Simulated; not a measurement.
# Phonons of ZrO2 (P4_2/nmc) against volume, part 3 of 3

Wanted: Grüneisen parameters and pressure coefficients of the modes of ZrO2 (P4_2/nmc).

DFT PBE, scalar-relativistic, plane waves, PAW; PAW set soft_1.

So far, highest optical mode at the zone centre (no LO-TO term) (cm⁻¹): step 4 (zone-centre response at rest) 618.

### 6. Modes of this member: 1.06 times the volume at rest

The zone-centre modes follow for 1.06 times the volume at rest, with the response to a field.

input.yaml

```yaml
crystal:
  lattice:
    - [3.666406895, 0.0, 0.0]
    - [0.0, 3.666406895, 0.0]
    - [0.0, 0.0, 5.462751121]
  atoms:
    - { symbol: O, position: [0.0, 0.5, 0.1789219642] }
    - { symbol: O, position: [0.0, 0.5, 0.6789219642] }
    - { symbol: O, position: [0.5, 0.0, 0.3210780358] }
    - { symbol: O, position: [0.5, 0.0, 0.8210780358] }
    - { symbol: Zr, position: [0.0, 0.0, 0.0] }
    - { symbol: Zr, position: [0.5, 0.5, 0.5] }
kpoints:
  mp_grid: { grid: [8, 8, 6] }
hamiltonian:
  xc: pbe
  pseudopotentials: { kind: paw, paw: { folder: soft_1 } }
scf:
  occupations: { method: fixed }
output:
  eigenvalues: true
phonons:
  method: dfpt
  dielectric: true
  rigid_motions: translations
```

Started as:

```
$ dft run input.yaml --threads 4 --pin off --max-ram 16384MiB --backend cpu --events-out ev --progress --plain --runs-dir out
```

Numbers of over 12 decimals in the logs are rounded to 6 here.

The log of the run:

```text
[...]
Crystal: 6 atoms, lattice volume = 73.433 Å³
Basis set: ecut = 420 eV, 1443 PW (Γ), exchange–correlation on 60×60×80 points (8 copies of the dense FFT grid, shifted against one another)
Bands: 30, of which v1, the nominal top of the filled ones, is band 24 counted from 1 (23 counted from 0)
Symmetry: 16 space group operations
k-points: 196 of 384 (irreducible under 1 space group operation, time reversal used)
[...]
SCF iter   1: F=—  HF=-10647.934021 eV  |F-HF|=—  |Δ(HF+E_count)|=         —  Δρ=5.39e-2  dr2=1.91e0  ethr=3.10e-3  ⟨swp⟩=4.0  Hψ=21896  notcnv=0  defer=400
[...]
SCF iter  10: F=-10647.815020 eV  HF=-10647.815020 eV  |F-HF|=7.28e-12  |Δ(HF+E_count)|=  3.38e-10  Δρ=1.31e-7  dr2=1.06e-11  ethr=1.00e-12  ⟨swp⟩=11.8  Hψ=33647  notcnv=0
SCF 1 converged in 10 iterations: F = -10647.815020 eV  dr2 = 1.06e-11
[...]
SCF converged after 10 iterations
Free energy (F): -10647.815020 eV
[...]
Internal energy: -10647.815020 eV  (E = F + TS)
E sigma→0 (E₀):  -10647.815020 eV
Fermi energy:    9.738641 eV
[...]
--- Band table (eV; the first three rows and the last of 196) ---
  k-point 0: bands = [... 20 lower, 8.5100, 9.4755, 9.6492, 9.6492, 13.7610, 14.2942, 14.6783, 15.3985, ... 2 higher]
  k-point 1: bands = [... 20 lower, 8.5418, 9.1273, 9.6609, 9.6609, 13.8150, 14.3979, 14.6077, 15.3175, ... 2 higher]
  k-point 2: bands = [... 20 lower, 8.8555, 8.8555, 9.6842, 9.6842, 13.9669, 14.4227, 14.6662, 15.1984, ... 2 higher]
  k-point 195: bands = [... 20 lower, 8.1275, 8.1275, 9.4806, 9.4806, 14.6109, 14.6109, 15.5066, 15.5066, ... 2 higher]
[...]
ASR residual: 6.361e-5 → 0.000e0 eV/Å²; symmetrization residual: 5.612e-6 eV/Å²
  ASR residual per site (eV/Å²): 6.36e-5 6.36e-5 6.36e-5 6.36e-5 5.05e-5 5.05e-5
[...]
ε∞ (high-frequency dielectric tensor):
        5.708721     0.000000     0.000000
        0.000000     5.708721     0.000000
        0.000000     0.000000     4.780456
  ε⁰ (static dielectric tensor: ions relaxed, cell fixed):
      539.266208     0.000000    -0.000000
        0.000000   539.266208     0.000000
       -0.000000     0.000000    17.468339
  ε⁰ − ε∞ (ionic part):
      533.557487     0.000000    -0.000000
        0.000000   533.557487     0.000000
       -0.000000     0.000000    12.687883
[...]
Born effective charges Z* (e; rows j = field, columns β = displacement):
    site 0:
        -1.84756    0.00000    0.00000
         0.00000   -4.01138    0.00000
        -0.00000    0.00000   -2.27365
    site 1:
        -4.01138    0.00000    0.00000
         0.00000   -1.84756    0.00000
        -0.00000   -0.00000   -2.27365
    site 2:
        -1.84756    0.00000    0.00000
         0.00000   -4.01138    0.00000
         0.00000   -0.00000   -2.27365
    site 3:
        -4.01138    0.00000    0.00000
         0.00000   -1.84756    0.00000
         0.00000   -0.00000   -2.27365
    site 4:
         5.85894    0.00000    0.00000
         0.00000    5.85894    0.00000
         0.00000   -0.00000    4.54731
    site 5:
         5.85894    0.00000    0.00000
         0.00000    5.85894    0.00000
         0.00000   -0.00000    4.54731
  Z* charge neutrality: 4.756e-5 e pre-enforcement
[...]
optical modes at Γ without the LO–TO term, one row a degenerate level:
      ω (cm⁻¹)  modes    IR ((D/Å)²/amu)
         31.18      2            35.0511
        100.22      2             0.0000
        228.23      1             0.0000
        303.65      1            40.2772
        321.96      1             0.0000
        370.07      2             0.0000
        405.48      2           112.1794
        547.94      1             0.0000
        565.03      1             0.0000
        582.45      2             0.0000
  optical modes at Γ + LO–TO along q̂ = [1.0000, 0.0000, 0.0000]:
      ω (cm⁻¹)  modes    IR ((D/Å)²/amu)
         31.18      1            17.5256
        100.22      2             0.0000
        172.00      1             1.5771
[...]
optical modes at Γ + LO–TO along q̂ = [0.0000, 1.0000, 0.0000]:
      ω (cm⁻¹)  modes    IR ((D/Å)²/amu)
[...]
582.45      2             0.0000
        714.38      1            72.0381
  optical modes at Γ + LO–TO along q̂ = [0.0000, 0.0000, 1.0000]:
      ω (cm⁻¹)  modes    IR ((D/Å)²/amu)
         31.18      2            35.0511
        100.22      2             0.0000
        228.23      1             0.0000
        321.96      1             0.0000
        370.07      2             0.0000
        405.48      2           112.1794
        547.94      1             0.0000
        565.03      1             0.0000
        580.44      1            40.2772
        582.45      2             0.0000
```

Elapsed: 2.3 min, on 4 threads of Arm Neoverse V1, shared host; peak memory 1.8 GiB; 8.6 min of CPU time.

Numbers from this step:

```yaml
sum_rule_residual_before_enforcement: 6.36e-5 eV/Å²
miss_of_the_charge_sum_rule: 4.76e-5 e
highest_optical_mode_at_the_zone_centre_no_lo_to_term: 582.5 cm⁻¹
lowest_optical_zone_centre_mode: 31.18 cm⁻¹
mean_high_frequency_dielectric_constant: 5.399
largest_born_charge_third_of_the_trace: 5.422 e
mean_static_dielectric_constant: 365.3
top_of_the_zone_centre_spectrum_with_the_field: 714.4 cm⁻¹
```

Without the LO-TO term. Patterns of degenerate modes are one choice out of their space. Modes at Γ, with each element's share of the kinetic energy:

```tsv
mode	frequency (cm⁻¹)	symmetry	O %	Zr %
1	0.0	acoustic	26	74
2	0.0	acoustic	26	74
3	0.0	acoustic	26	74
4	31.2	Eu	86	14
5	31.2	Eu	86	14
6	100.2	Eg	7	93
7	100.2	Eg	7	93
8	228.2	B1g	16	84
9	303.6	A2u	74	26
10	322.0	A1g	100	0
11	370.1	Eg	95	5
12	370.1	Eg	95	5
13	405.5	Eu	88	12
14	405.5	Eu	88	12
15	547.9	B1g	84	16
16	565.0	B2u	100	0
17	582.5	Eg	98	2
18	582.5	Eg	98	2
```

Transverse modes. Lines of the infrared spectrum (strongest = 100):

```tsv
position (cm⁻¹)	label	relative intensity
31	Eu	31
100	Eg	0.0
228	B1g	0.0
304	A2u	36
322	A1g	0.0
370	Eg	0.0
406	Eu	100
548	B1g	0.0
565	B2u	0.0
582	Eg	0.0
```

Without the LO-TO term the lowest optical mode is real, 31.2 cm⁻¹, and the highest lies at 582.5 cm⁻¹.

For the highest optical mode at the zone centre (no LO-TO term), step 4 gave 618 cm⁻¹; this run, with volume ratio 1.06, gives 582 cm⁻¹ (-6 %).

### 7. A member of the series: 0.9 times the volume at rest

The cell is set to 0.9 times the volume at rest, and shape and atoms relax at that volume.

input.yaml, the sections that differ from step 6:

```yaml
crystal:
  lattice:
    - [3.5182154128, 0.0, 0.0]
    - [0.0, 3.5182154128, 0.0]
    - [0.0, 0.0, 5.0371458645]
  atoms:
    - { symbol: O, position: [0.0, 0.5, 0.2119525735] }
    - { symbol: O, position: [0.0, 0.5, 0.7119525735] }
    - { symbol: O, position: [0.5, 0.0, 0.2880474265] }
    - { symbol: O, position: [0.5, 0.0, 0.7880474265] }
    - { symbol: Zr, position: [0.0, 0.0, 0.0] }
    - { symbol: Zr, position: [0.5, 0.5, 0.5] }
output:
  forces: true
  stress: true
  eigenvalues: true
relax:
  adjacent_minimum: "off"
  f_tol: 0.001
  max_steps: 60
  cell: { stress_tol: 0.01, fix: [volume] }
# kpoints, hamiltonian, scf: as in step 6
# phonons: removed
```

The log of the run:

```text
[...]
Crystal: 6 atoms, lattice volume = 62.349 Å³
Basis set: ecut = 420 eV, 1245 PW (Γ), exchange–correlation on 48×48×72 points (8 copies of the dense FFT grid, shifted against one another)
Bands: 30, of which v1, the nominal top of the filled ones, is band 24 counted from 1 (23 counted from 0)
Symmetry: 16 space group operations
[...]
k-points: 60 of 384
[...]
--- Relaxed structure (6 steps of the walk, 6 accepted, 2 SCFs on fresh bases) ---
[...]
cell:  # Å, volume = 62.3490 Å³
    - [3.522383, 0, 0]
    - [0, 3.522383, 0]
    - [0, 0, 5.025232]
  atoms:
    - { symbol: O, position: [0, 0.5, 0.217415] }
    - { symbol: O, position: [0, 0.5, 0.717415] }
    - { symbol: O, position: [0.5, 0, 0.282585] }
    - { symbol: O, position: [0.5, 0, 0.782585] }
    - { symbol: Zr, position: [0, 0, 0] }
    - { symbol: Zr, position: [0.5, 0.5, 0.5] }
[key lines of the parts left out:]
SCF converged after 5 iterations
Free energy (F): -10647.487260 eV
Fermi energy:    12.589210 eV
P = ⅓ Tr σ = 22.4539 GPa (224.539 kbar)
```

The job ended after 15 s (4 threads; peak memory 0.42 GiB; 55 s of CPU time).

The steps of the relaxation:

```tsv
step	energy less that of the first step (eV)	largest force component (eV/Å)	pressure (GPa)	volume (Å³)
1	0.0000	0.0919	23.60	62.35
2	-0.0017	0.0753	23.37	62.35
3	-0.0048	0.0022	22.50	62.35
4	-0.0049	0.0006	22.43	62.35
5	-0.0049	0.0000	22.45	62.35
6*	-0.0049	0.0001	22.46	62.35
7	-0.0049	0.0000	22.45	62.35
8*	-0.0049	0.0000	22.45	62.35
```

Relaxation steps marked * repeat the geometry before them on a plane-wave basis chosen anew for their cell, so energy and pressure can jump there.

The run keeps the 16 symmetry operations that it works with, so distortions that break them were not tested.

```tsv
conventional cell, symmetrised	before	after	change
a (Å)	3.518	3.522	+0.1 %
b (Å)	3.518	3.522	+0.1 %
c (Å)	5.037	5.025	-0.2 %
volume (Å³/atom)	10.39	10.39	+0.0 %
```

The atoms that moved most (Å, as changes of fractional coordinates times the final cell):

```tsv
atom	dx	dy	dz	length
O2	0.000	0.000	0.027	0.027
O1	0.000	0.000	0.027	0.027
O3	0.000	0.000	-0.027	0.027
O4	0.000	0.000	-0.027	0.027
```

Numbers from this step:

```yaml
pressure: 22.45 GPa
gap_on_the_k_mesh: 4.017 eV
volume_per_atom: 10.39 Å³
```

The largest force component left is 0.017 meV/Å, at a pressure of 22.45 GPa.

### 8. Modes of this member: 0.9 times the volume at rest

The zone-centre modes follow for 0.9 times the volume at rest, with the response to a field.

input.yaml, the sections that differ from step 7:

```yaml
crystal:
  lattice:
    - [3.52238338, 0.0, 0.0]
    - [0.0, 3.52238338, 0.0]
    - [0.0, 0.0, 5.0252322053]
  atoms:
    - { symbol: O, position: [0.0, 0.5, 0.2174148986] }
    - { symbol: O, position: [0.0, 0.5, 0.7174148986] }
    - { symbol: O, position: [0.5, 0.0, 0.2825851014] }
    - { symbol: O, position: [0.5, 0.0, 0.7825851014] }
    - { symbol: Zr, position: [0.0, 0.0, 0.0] }
    - { symbol: Zr, position: [0.5, 0.5, 0.5] }
output:
  eigenvalues: true
phonons:
  method: dfpt
  dielectric: true
  rigid_motions: translations
# kpoints, hamiltonian, scf: as in step 7
# relax: removed
```

The log of the run:

```text
[...]
Crystal: 6 atoms, lattice volume = 62.349 Å³
Basis set: ecut = 420 eV, 1229 PW (Γ), exchange–correlation on 48×48×72 points (8 copies of the dense FFT grid, shifted against one another)
Bands: 30, of which v1, the nominal top of the filled ones, is band 24 counted from 1 (23 counted from 0)
Symmetry: 16 space group operations
k-points: 196 of 384 (irreducible under 1 space group operation, time reversal used)
[...]
ω (cm⁻¹)  modes    IR ((D/Å)²/amu)
[...]
optical modes at Γ + LO–TO along q̂ = [0.0000, 1.0000, 0.0000]:
      ω (cm⁻¹)  modes    IR ((D/Å)²/amu)
[...]
optical modes at Γ + LO–TO along q̂ = [0.0000, 0.0000, 1.0000]:
      ω (cm⁻¹)  modes    IR ((D/Å)²/amu)
[...]
629.17      1             0.0000
        676.25      2             0.0000
        689.95      1            55.4735
        711.23      1             0.0000
[key lines of the parts left out:]
SCF converged after 9 iterations
Free energy (F): -10647.487260 eV
Fermi energy:    12.589210 eV
```

Wall time 1.8 min (4 threads); peak memory 1.7 GiB; 6.7 min of CPU time.

This step gave:

```
sum-rule residual before enforcement                    : 1.01e-4 eV/Å²
miss of the charge sum rule                             : 0.002432 e
estimated error of the dielectric tensor                : 0.01558
estimated error of the Born charges                     : 0.01916 e
highest optical mode at the zone centre (no LO-TO term) : 711.2 cm⁻¹
lowest optical zone-centre mode                         : 158.4 cm⁻¹
mean high-frequency dielectric constant                 : 5.594
largest Born charge (third of the trace)                : 5.621 e
mean static dielectric constant                         : 29.29
top of the zone-centre spectrum with the field          : 740.3 cm⁻¹
```

Without the LO-TO term. Patterns of degenerate modes are one choice out of their space. The modes at Γ (shares of kinetic energy by element, %):

```tsv
mode	frequency (cm⁻¹)	symmetry	O %	Zr %
1	0.0	acoustic	26	74
2	0.0	acoustic	26	74
3	0.0	acoustic	26	74
4	158.4	Eg	2	98
5	158.4	Eg	2	98
6	209.8	Eu	85	15
7	209.8	Eu	85	15
8	228.3	A1g	100	0
9	350.3	A2u	74	26
10	356.4	B1g	4	96
11	448.6	Eu	89	11
12	448.6	Eu	89	11
13	520.5	Eg	100	0
14	520.5	Eg	100	0
15	629.2	B1g	96	4
16	676.2	Eg	98	2
17	676.2	Eg	98	2
18	711.2	B2u	100	0
```

Displacements in mode 4 (158.4 cm⁻¹), the largest set to 1:
```
O1   0.00  0.29  0.00
O2   0.00 -0.04  0.00
O3   0.00 -0.29  0.00
O4   0.00  0.04  0.00
Zr5  0.00  1.00  0.00
Zr6  0.00 -1.00  0.00
```

Displacements in mode 14 (520.5 cm⁻¹), the largest set to 1:
```
O1   0.00 -0.06  0.00
O2   0.00 -1.00  0.00
O3   0.00  0.06  0.00
O4   0.00  1.00  0.00
Zr5  0.00  0.00  0.00
Zr6  0.00  0.00  0.00
```

Transverse modes. Lines of the infrared spectrum (strongest = 100):

```tsv
position (cm⁻¹)	label	relative intensity
158	Eg	0.0
210	Eu	70
228	A1g	0.0
350	A2u	71
356	B1g	0.0
449	Eu	100
520	Eg	0.0
629	B1g	0.0
676	Eg	0.0
711	B2u	0.0
```

Without the LO-TO term the lowest optical mode is real, 158 cm⁻¹, and the highest lies at 711.2 cm⁻¹.

Between step 4 and this run (volume ratio 0.9) the value for the highest optical mode at the zone centre (no LO-TO term) moves from 618 cm⁻¹ to 711 cm⁻¹ (+15 %).

### 9. The series together

The members are set side by side, also those not shown above.

Each row is one cell with its response, relaxed at fixed volume as far as symmetry leaves anything free; energies are extrapolated to zero smearing, and E0 is that at rest; the axis is the Cartesian z axis of the cell; shape and atoms are relaxed in each cell where symmetry leaves them free. State of the crystal along the series:

```tsv
volume ratio	V (Å³/atom)	pressure (GPa)	E - E0 (meV/atom)	first cell vector (Å)	third cell vector (Å)	gap on mesh (eV)	ε∞ along the axis	ε∞ across the axis, mean	ε0 along the axis	ε0 across the axis, mean	largest Born charge in size, a third of the trace (e)	top mode with the field, highest of q along x, y and z (cm⁻¹)
0.9	10.39	22.45	72.07	3.522	5.025	4.017	5.371	5.705	20.84	33.52	5.621	740.3
0.92	10.62	16.72	43.92	3.544	5.074	4.043	5.285	5.71	20.27	39.56	5.58	736.3
0.94	10.85	11.68	23.53	3.565	5.124	4.071	5.204	5.715	19.75	48.44	5.544	732.3
0.96	11.08	7.244	9.983	3.584	5.176	4.08	5.127	5.718	19.28	62.26	5.513	728.4
0.98	11.31	3.372	2.38	3.603	5.229	4.063	5.053	5.721	18.84	85.52	5.486	724.8
0.99	11.43	1.628	0.5767	3.612	5.256	4.054	5.017	5.721	18.64	103.5	5.474	723.1
1	11.55	0.005745	0	3.621	5.284	4.046	4.982	5.721	18.45	128.5	5.464	721.5
1.02	11.78	-2.896	2.131	3.637	5.341	4.033	4.913	5.72	18.09	215.6	5.446	718.6
1.04	12.01	-5.377	8.144	3.652	5.401	4.025	4.846	5.716	17.77	388.9	5.432	716.2
1.06	12.24	-7.472	17.45	3.666	5.463	4.022	4.78	5.709	17.47	539.3	5.422	714.4
```

Without the LO-TO term; each mode is tracked from rest by its pattern, and modes that stay within 0.3 cm⁻¹ of each other stand once; shape and atoms are relaxed in each cell where symmetry leaves them free. Optical modes along the series:

```tsv
V (Å³/atom)	mode 4 Eu (cm⁻¹)	mode 6 Eg (cm⁻¹)	mode 8 B1g (cm⁻¹)	mode 9 A1g (cm⁻¹)	mode 10 A2u (cm⁻¹)	mode 11 Eg (cm⁻¹)	mode 13 Eu (cm⁻¹)	mode 15 B1g (cm⁻¹)	mode 16 B2u (cm⁻¹)	mode 17 Eg (cm⁻¹)
10.39	209.8	158.4	356.4	228.3	350.3	520.5	448.6	629.2	711.2	676.2
10.62	177.4	151.4	341.3	250.4	343.9	493	445.8	616	689.8	665.6
10.85	147.9	144.1	326.1	267.5	337.7	468.7	441.5	603.8	669.4	654.3
11.08	121	136.7	310.6	281.2	331.6	447.1	436.2	592.4	649.9	642.5
11.31	96.12	129.1	294.8	292.3	325.7	427.8	430.3	581.9	631.3	630.6
11.43	84.52	125.3	286.8	297.1	322.8	419	427.2	577	622.3	624.5
11.55	73.49	121.5	278.8	301.5	319.9	410.7	424.1	572.2	613.5	618.5
11.78	53.58	114.1	262.3	309.3	314.3	395.5	417.8	563.4	596.6	606.4
12.01	38.04	106.9	245.4	316	308.9	382	411.5	555.3	580.4	594.4
12.24	31.18	100.2	228.2	322	303.6	370.1	405.5	547.9	565	582.5
```

From cubic fits (parabolas where under five rows exist) of ln ω and P against ln V through the rows within about 4 % of rest: γ = −d ln ω / d ln V and dω/dP = γ ω / B. Slopes at rest:

```tsv
mode	fitted frequency at rest (cm⁻¹)	Grüneisen parameter γ	dω/dP (cm⁻¹/GPa)
mode 4 Eu	73.3	14.67	6.88
mode 6 Eg	121.6	3.1	2.41
mode 8 B1g	278.8	2.92	5.2
mode 9 A1g	301.5	-1.4	-2.69
mode 10 A2u	319.9	0.89	1.82
mode 11 Eg	410.7	1.96	5.16
mode 13 Eu	424.1	0.74	2.02
mode 15 B1g	572.3	0.81	2.96
mode 16 B2u	613.5	1.42	5.55
mode 17 Eg	618.5	0.98	3.87
```

### 10. Summary of results

```
members                                                          : 10
highest optical mode at the zone centre (no LO-TO term), at rest : 618.5 cm⁻¹
bulk modulus at rest                                             : 156 GPa
mode 13 Eu, γ                                                    : 0.74
mode 15 B1g, γ                                                   : 0.81
mode 16 B2u, γ                                                   : 1.42
mode 17 Eg, γ                                                    : 0.98
```

**Reading.** The series spans -7.5 to 22.5 GPa, and the slope at rest gives a bulk modulus of 156 GPa. Among the modes in the table of slopes γ runs from -1.40 (mode 9 A1g) to 14.67 (mode 4 Eu). A negative γ means that the mode softens under pressure. ε∞ along z is 4.98 at rest, with d ln ε∞ / d ln V = -0.70. One k mesh and one cutoff serve the ground states and modes of all volumes; the field response picks its own mesh. These are harmonic frequencies at zero temperature: anharmonic shifts, linewidths and thermal expansion are left out. Only the zone centre was solved, so an instability at another wavevector cannot show here.

[Logs are printed without paths, hosts, clocks, repeated set-up lines and the standing remarks that a program may print on its own settings, such as how far it seeks lower states.]

[Hosts, paths, dates, database ids (printed as entryN), source tags and the programs' standing remarks are cut or masked in the printed files.]
